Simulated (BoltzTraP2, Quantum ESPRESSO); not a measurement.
# LiHF2: band edges, effective masses and transport, part 3 of 5

How do electrons and holes move in LiHF2? Find the band edges, their curvature and the transport coefficients against doping.

Quantum ESPRESSO 7.5; DFT PBEsol, scalar-relativistic, plane waves, PseudoDojo norm-conserving pseudopotentials.

So far, gap on the ground-state mesh (eV): step 2 (a first look on a coarse mesh) 8.41; step 3 (relaxation) 8.22.

**4. Ground state**

The self-consistent density of the unstrained cell, on which its band runs build.

File scf.in:

```
&CONTROL
  calculation = 'scf'
  prefix      = 'x'
  outdir      = './tmp'
  pseudo_dir  = './pseudo'
  tprnfor     = .true.
  tstress     = .true.
/
&SYSTEM
  ibrav       = 0
  nat         = 4
  ntyp        = 3
  ecutwfc     = 84.0
  occupations = 'fixed'
  nbnd        = 11
/
&ELECTRONS
  conv_thr         = 1.0d-12
  mixing_beta      = 0.7
  electron_maxstep = 100
/
ATOMIC_SPECIES
 Li      6.9400  Li.upf
 H       1.0080  H.upf
 F      18.9984  F.upf
CELL_PARAMETERS angstrom
     2.559840629   -1.494982430   -0.192182899
     2.559840629    1.494982430   -0.192182899
    -2.854760962    0.000000000    4.580824283
ATOMIC_POSITIONS crystal
 Li     0.000000000   0.000000000   0.000000000
 H      0.000000000   0.000000000   0.500000000
 F      0.183426803   0.183426803   0.760029117
 F      0.816573197   0.816573197   0.239970883
K_POINTS automatic
 8 8 6 0 0 0
```

The run is started by

```bash
$ OMP_NUM_THREADS=1 mpirun -n 4 pw.x -nk 4 -in scf.in > scf.out
```

The log of the run:

```text
[banner, memory and clock lines left out]
Program PWSCF v.7.5

     Message from routine setup:
     using ibrav=0 with symmetry is DISCOURAGED, use correct ibrav instead

     G-vector sticks info

     bravais-lattice index     =            0
     lattice parameter (alat)  =       5.6137  a.u.
     unit-cell volume          =     225.5325 (a.u.)^3
     number of atoms/cell      =            4
     number of atomic types    =            3
     number of electrons       =        18.00
     number of Kohn-Sham states=           11
     kinetic-energy cutoff     =      84.0000  Ry
     charge density cutoff     =     336.0000  Ry
     scf convergence threshold =      1.0E-12
     mixing beta               =       0.7000
     number of iterations used =            8  plain     mixing
     Exchange-correlation= PBESOL
                           (   1   4  10   8   0   0   0)

     celldm(1)=   5.613692  celldm(2)=   0.000000  celldm(3)=   0.000000
     celldm(4)=   0.000000  celldm(5)=   0.000000  celldm(6)=   0.000000

     crystal axes: (cart. coord. in units of alat)
               a(1) = (   0.861714  -0.503253  -0.064694 )
               a(2) = (   0.861714   0.503253  -0.064694 )
               a(3) = (  -0.960993   0.000000   1.542034 )

     reciprocal axes: (cart. coord. in units 2 pi/alat)
               b(1) = (  0.608719 -0.993536  0.379353 )
               b(2) = (  0.608719  0.993536  0.379353 )
               b(3) = (  0.051076  0.000000  0.680325 )

     PseudoPot. # 1 for Li read from file:
     ./pseudo/Li.upf
     Pseudo is Norm-conserving, Zval =  3.0
     Using radial grid of 1944 points,  4 beta functions with:
                l(1) =   0
                l(2) =   0
                l(3) =   1
                l(4) =   1

     PseudoPot. # 2 for H  read from file:
     ./pseudo/H.upf
     Pseudo is Norm-conserving, Zval =  1.0
     Using radial grid of 1180 points,  3 beta functions with:
                l(1) =   0
                l(2) =   0
                l(3) =   1

     PseudoPot. # 3 for F  read from file:
     ./pseudo/F.upf
     Pseudo is Norm-conserving + core correction, Zval =  7.0
     Using radial grid of  832 points,  5 beta functions with:
                l(1) =   0
                l(2) =   0
                l(3) =   1
                l(4) =   1
                l(5) =   2

     atomic species   valence    mass     pseudopotential
     Li                3.00     6.94000     Li( 1.00)
     H                 1.00     1.00800     H ( 1.00)
     F                 7.00    18.99840     F ( 1.00)

      4 Sym. Ops., with inversion, found

   Cartesian axes

     site n.     atom                  positions (alat units)
         1        Li     tau(   1) = (   0.0000000   0.0000000   0.0000000  )
         2        H      tau(   2) = (  -0.4804963   0.0000000   0.7710169  )
         3        F      tau(   3) = (  -0.4142594   0.0000000   1.1482573  )
         4        F      tau(   4) = (   1.1766950  -0.0000000   0.2643882  )

     number of k points=   114

     Number of k-points >= 100: set verbosity='high' to print them.

     Dense  grid:    23503 G-vectors     FFT dimensions: (  36,  36,  60)

     Initial potential from superposition of free atoms

     starting charge      17.9952, renormalised to      18.0000
     Starting wfcs are   11 randomized atomic wfcs

     per-process dynamical memory:    34.7 Mb

     Self-consistent Calculation

     iteration #  1     ecut=    84.00 Ry     beta= 0.70
     Davidson diagonalization with overlap
     ethr =  1.00E-02,  avg # of iterations =  5.4

     total energy              =    -113.95507092 Ry
     estimated scf accuracy    <       0.23909959 Ry

     iteration #  2     ecut=    84.00 Ry     beta= 0.70
     Davidson diagonalization with overlap
     ethr =  1.33E-03,  avg # of iterations =  2.4

     total energy              =    -114.02638709 Ry
     estimated scf accuracy    <       0.10802750 Ry

     iteration #  3     ecut=    84.00 Ry     beta= 0.70
     Davidson diagonalization with overlap
     ethr =  6.00E-04,  avg # of iterations =  2.0

     total energy              =    -114.04687931 Ry
     estimated scf accuracy    <       0.00108841 Ry

     iteration #  4     ecut=    84.00 Ry     beta= 0.70
     Davidson diagonalization with overlap
     ethr =  6.05E-06,  avg # of iterations =  4.3

     total energy              =    -114.04706009 Ry
     estimated scf accuracy    <       0.00022110 Ry

     iteration #  5     ecut=    84.00 Ry     beta= 0.70
     Davidson diagonalization with overlap
     ethr =  1.23E-06,  avg # of iterations =  2.1

     total energy              =    -114.04708005 Ry
     estimated scf accuracy    <       0.00001202 Ry

     iteration #  6     ecut=    84.00 Ry     beta= 0.70
     Davidson diagonalization with overlap
     ethr =  6.68E-08,  avg # of iterations =  2.9

     total energy              =    -114.04708465 Ry
     estimated scf accuracy    <       0.00000554 Ry

     iteration #  7     ecut=    84.00 Ry     beta= 0.70
     Davidson diagonalization with overlap
     ethr =  3.08E-08,  avg # of iterations =  2.0

     total energy              =    -114.04708541 Ry
     estimated scf accuracy    <       0.00000009 Ry

     iteration #  8     ecut=    84.00 Ry     beta= 0.70
     Davidson diagonalization with overlap
     ethr =  4.82E-10,  avg # of iterations =  2.0

     total energy              =    -114.04708545 Ry
     estimated scf accuracy    <          3.9E-09 Ry

     iteration #  9     ecut=    84.00 Ry     beta= 0.70
     Davidson diagonalization with overlap
     ethr =  2.17E-11,  avg # of iterations =  1.0

     total energy              =    -114.04708545 Ry
     estimated scf accuracy    <          5.7E-10 Ry

     iteration # 10     ecut=    84.00 Ry     beta= 0.70
     Davidson diagonalization with overlap
     ethr =  3.18E-12,  avg # of iterations =  2.0

     End of self-consistent calculation

     Number of k-points >= 100: set verbosity='high' to print the bands.

     highest occupied, lowest unoccupied level (ev):    -1.0795    7.1418

!    total energy              =    -114.04708545 Ry
     estimated scf accuracy    <          8.5E-13 Ry

     The total energy is the sum of the following terms:
     one-electron contribution =     -55.75504141 Ry
     hartree contribution      =      35.50865180 Ry
     xc contribution           =     -25.79356732 Ry
     ewald contribution        =     -68.00712851 Ry

     convergence has been achieved in  10 iterations

     Forces acting on atoms (cartesian axes, Ry/au):

     atom    1 type  1   force =     0.00000000    0.00000000    0.00000000
     atom    2 type  2   force =     0.00000000    0.00000000    0.00000000
     atom    3 type  3   force =     0.00001631   -0.00000000    0.00001494
     atom    4 type  3   force =    -0.00001631    0.00000000   -0.00001494

     Total force =     0.000031     Total SCF correction =     0.000004
     SCF correction compared to forces is large: reduce conv_thr to get better values

     Computing stress (Cartesian axis) and pressure

          total   stress  (Ry/bohr**3)                   (kbar)     P=        3.35
   0.00002536   0.00000000  -0.00002708            3.73        0.00       -3.98
  -0.00000000   0.00000582   0.00000000           -0.00        0.86        0.00
  -0.00002708  -0.00000000   0.00003720           -3.98       -0.00        5.47

     XML data file, charge density, pseudopotentials, collected wavefunctions
```

Run time: 15 s. Hardware: 4 MPI ranks of Arm Neoverse V2, shared host; peak memory 0.08 GiB; 59 s of CPU time.

This step gave:

| Property | Result |
| --- | --- |
| pressure | 0.3353 GPa |

At this level the gap is 8.22 eV on the k-mesh of the self-consistent run, which can miss the band edges.

**5. Band mesh and path**

Transport needs the bands over the whole zone. They are solved at fixed density on 12×12×6 points, with empty bands.

nscf.in, as its differences from scf.in of step 4:

```diff
@@ -1,3 +1,4 @@
 &CONTROL
-  calculation = 'scf'
+  verbosity = 'high'
+  calculation = 'nscf'
   prefix      = 'x'
@@ -5,6 +6,5 @@
   pseudo_dir  = './pseudo'
-  tprnfor     = .true.
-  tstress     = .true.
 /
 &SYSTEM
+  nbnd = 19
   ibrav       = 0
@@ -14,5 +14,6 @@
   occupations = 'fixed'
-  nbnd        = 11
 /
 &ELECTRONS
+  diago_full_acc = .true.
+  diago_thr_init = 1.0d-9
   conv_thr         = 1.0d-12
@@ -35,2 +36,2 @@
 K_POINTS automatic
- 8 8 6 0 0 0
+ 12 12 6 0 0 0
```

The run is started by

```bash
$ OMP_NUM_THREADS=1 mpirun -n 4 pw.x -nk 4 -in nscf.in > nscf.out
```

The log of the run:

```text
[banner, memory and clock lines left out]
Program PWSCF v.7.5

     Atomic positions and unit cell read from directory:
     ./tmp/x.save/

     Message from routine setup:
     using ibrav=0 with symmetry is DISCOURAGED, use correct ibrav instead

     G-vector sticks info

     bravais-lattice index     =            0
     lattice parameter (alat)  =       5.6137  a.u.
     unit-cell volume          =     225.5325 (a.u.)^3
     number of atoms/cell      =            4
     number of atomic types    =            3
     number of electrons       =        18.00
     number of Kohn-Sham states=           19
     kinetic-energy cutoff     =      84.0000  Ry
     charge density cutoff     =     336.0000  Ry
     Exchange-correlation= PBESOL
                           (   1   4  10   8   0   0   0)

     celldm(1)=   5.613692  celldm(2)=   0.000000  celldm(3)=   0.000000
     celldm(4)=   0.000000  celldm(5)=   0.000000  celldm(6)=   0.000000

     crystal axes: (cart. coord. in units of alat)
               a(1) = (   0.861714  -0.503253  -0.064694 )
               a(2) = (   0.861714   0.503253  -0.064694 )
               a(3) = (  -0.960993   0.000000   1.542034 )

     reciprocal axes: (cart. coord. in units 2 pi/alat)
               b(1) = (  0.608719 -0.993536  0.379353 )
               b(2) = (  0.608719  0.993536  0.379353 )
               b(3) = (  0.051076  0.000000  0.680325 )

     PseudoPot. # 1 for Li read from file:
     ./pseudo/Li.upf
     Pseudo is Norm-conserving, Zval =  3.0
     Using radial grid of 1944 points,  4 beta functions with:
                l(1) =   0
                l(2) =   0
                l(3) =   1
                l(4) =   1

     PseudoPot. # 2 for H  read from file:
     ./pseudo/H.upf
     Pseudo is Norm-conserving, Zval =  1.0
     Using radial grid of 1180 points,  3 beta functions with:
                l(1) =   0
                l(2) =   0
                l(3) =   1

     PseudoPot. # 3 for F  read from file:
     ./pseudo/F.upf
     Pseudo is Norm-conserving + core correction, Zval =  7.0
     Using radial grid of  832 points,  5 beta functions with:
                l(1) =   0
                l(2) =   0
                l(3) =   1
                l(4) =   1
                l(5) =   2

     atomic species   valence    mass     pseudopotential
     Li                3.00     6.94000     Li( 1.00)
     H                 1.00     1.00800     H ( 1.00)
     F                 7.00    18.99840     F ( 1.00)

      4 Sym. Ops., with inversion, found

   Cartesian axes

     site n.     atom                  positions (alat units)
         1        Li     tau(   1) = (   0.0000000   0.0000000   0.0000000  )
         2        H      tau(   2) = (  -0.4804963   0.0000000   0.7710169  )
         3        F      tau(   3) = (  -0.4142594   0.0000000   1.1482573  )
         4        F      tau(   4) = (   1.1766950  -0.0000000   0.2643882  )

   Crystallographic axes

     site n.     atom                  positions (cryst. coord.)
         1        Li     tau(   1) = (  0.0000000  0.0000000  0.0000000  )
         2        H      tau(   2) = (  0.0000000  0.0000000  0.5000000  )
         3        F      tau(   3) = (  0.1834268  0.1834268  0.7600291  )
         4        F      tau(   4) = (  0.8165732  0.8165732  0.2399709  )

     number of k points=   242
                       cart. coord. in units 2pi/alat
        k(    1) = (   0.0000000   0.0000000   0.0000000), wk =   0.0023148
        k(    2) = (   0.0085127   0.0000000   0.1133875), wk =   0.0046296
        k(    3) = (   0.0170254   0.0000000   0.2267749), wk =   0.0046296
        k(    4) = (  -0.0255381   0.0000000  -0.3401624), wk =   0.0023148
        k(    5) = (   0.0507266   0.0827947   0.0316127), wk =   0.0092593
        k(    6) = (   0.0592393   0.0827947   0.1450002), wk =   0.0092593
        [...]

                       cryst. coord.
        k(    1) = (   0.0000000   0.0000000   0.0000000), wk =   0.0023148
        k(    2) = (  -0.0000000  -0.0000000   0.1666667), wk =   0.0046296
        k(    3) = (  -0.0000000  -0.0000000   0.3333333), wk =   0.0046296
        k(    4) = (   0.0000000   0.0000000  -0.5000000), wk =   0.0023148
        k(    5) = (   0.0000000   0.0833333   0.0000000), wk =   0.0092593
        k(    6) = (  -0.0000000   0.0833333   0.1666667), wk =   0.0092593
        [...]

     Dense  grid:    23503 G-vectors     FFT dimensions: (  36,  36,  60)

     Dynamical RAM for                 wfc:       0.85 MB

     Dynamical RAM for     wfc (w. buffer):       0.85 MB

     Dynamical RAM for           str. fact:       1.08 MB

     Dynamical RAM for           local pot:       0.00 MB

     Dynamical RAM for          nlocal pot:       1.74 MB

     Dynamical RAM for                qrad:       3.15 MB

     Dynamical RAM for          rho,v,vnew:       2.86 MB

     Dynamical RAM for           G-vectors:       1.52 MB

     Dynamical RAM for          h,s,v(r/c):       0.07 MB

     Dynamical RAM for          <psi|beta>:       0.01 MB

     Dynamical RAM for                 psi:       1.70 MB

     Dynamical RAM for                hpsi:       1.70 MB

     Dynamical RAM for      wfcinit/wfcrot:       1.71 MB

     The potential is recalculated from file :
     ./tmp/x.save/charge-density

     Starting wfcs are   11 randomized atomic wfcs +    8 random wfcs

     Band Structure Calculation
     Davidson diagonalization with overlap

     Computing kpt #:     1  of    61 on this pool

     Computing kpt #:     2  of    61 on this pool

     Computing kpt #:     3  of    61 on this pool

     Computing kpt #:     4  of    61 on this pool

     Computing kpt #:     5  of    61 on this pool

     Computing kpt #:     6  of    61 on this pool

     Computing kpt #:     7  of    61 on this pool

     Computing kpt #:     8  of    61 on this pool

     Computing kpt #:     9  of    61 on this pool

     Computing kpt #:    10  of    61 on this pool

     Computing kpt #:    11  of    61 on this pool

     Computing kpt #:    12  of    61 on this pool

     Computing kpt #:    13  of    61 on this pool

     Computing kpt #:    14  of    61 on this pool

     Computing kpt #:    15  of    61 on this pool

     Computing kpt #:    16  of    61 on this pool

[...]
Computing kpt #:    54  of    61 on this pool

     Computing kpt #:    55  of    61 on this pool

     Computing kpt #:    56  of    61 on this pool

     Computing kpt #:    57  of    61 on this pool

     Computing kpt #:    58  of    61 on this pool

     Computing kpt #:    59  of    61 on this pool

     Computing kpt #:    60  of    61 on this pool

     Computing kpt #:    61  of    61 on this pool

     ethr =  1.00E-09,  avg # of iterations = 20.4

     End of band structure calculation

          k = 0.0000 0.0000 0.0000 (  2931 PWs)   bands (ev):

   -40.9321 -21.9532 -20.4692  -6.7567  -1.4849  -1.4790  -1.3527  -1.2940
    -1.2913   7.1418  11.8753  15.9219  17.4977  18.7107  19.0022  22.4286
    22.8223  24.3114  26.4414

          k = 0.0085 0.0000 0.1134 (  2928 PWs)   bands (ev):

   -40.9320 -21.9023 -20.5437  -6.5384  -1.6898  -1.5612  -1.5470  -1.2149
    -1.2149   7.4031  11.5751  15.9086  18.0079  18.6206  18.8758  22.8589
    23.1160  24.6159  26.1198

          k = 0.0170 0.0000 0.2268 (  2931 PWs)   bands (ev):

   -40.9319 -21.7808 -20.7116  -6.0099  -2.4242  -1.6531  -1.6324  -1.1224
    -1.1174   7.8981  11.2202  15.3416  18.4764  18.6306  19.7833  23.5121
    23.8381  25.3283  25.4142

          k =-0.0255 0.0000-0.3402 (  2948 PWs)   bands (ev):

   -40.9318 -21.7041 -20.8112  -5.6602  -2.8678  -1.6882  -1.6650  -1.0862
    -1.0795   8.1233  11.1567  14.9529  18.4176  18.5422  21.4246  23.3827
    23.7267  24.3370  26.0700

     [... levels at further points cut ...]
          k =-0.6343 0.0000-0.7195 (  2946 PWs)   bands (ev):

   -40.9035 -21.6359 -20.3489  -6.1944  -3.4872  -2.5913  -1.8257  -1.7036
    -1.6426  10.6906  12.7659  15.3686  16.8802  16.9490  17.5436  18.4704
    20.3103  21.9773  29.4822

     highest occupied, lowest unoccupied level (ev):    -1.0795    7.1418

     XML data file, pseudopotentials, collected wavefunctions
```

The job ended after 22 s (4 MPI ranks; peak memory 0.08 GiB).

Numbers from this step:

* gap on the band mesh: 8.221 eV

[end of part 3 of 5]

[Launcher and loader lines and one remark on files are left out of these logs.]

[Logs are printed without paths, hosts, clocks, repeated set-up lines and the standing remarks that a program may print on its own settings, such as how far it seeks lower states.]

[Hosts, paths, dates, database ids (printed as entryN), source tags and the programs' standing remarks are cut or masked in the printed files.]
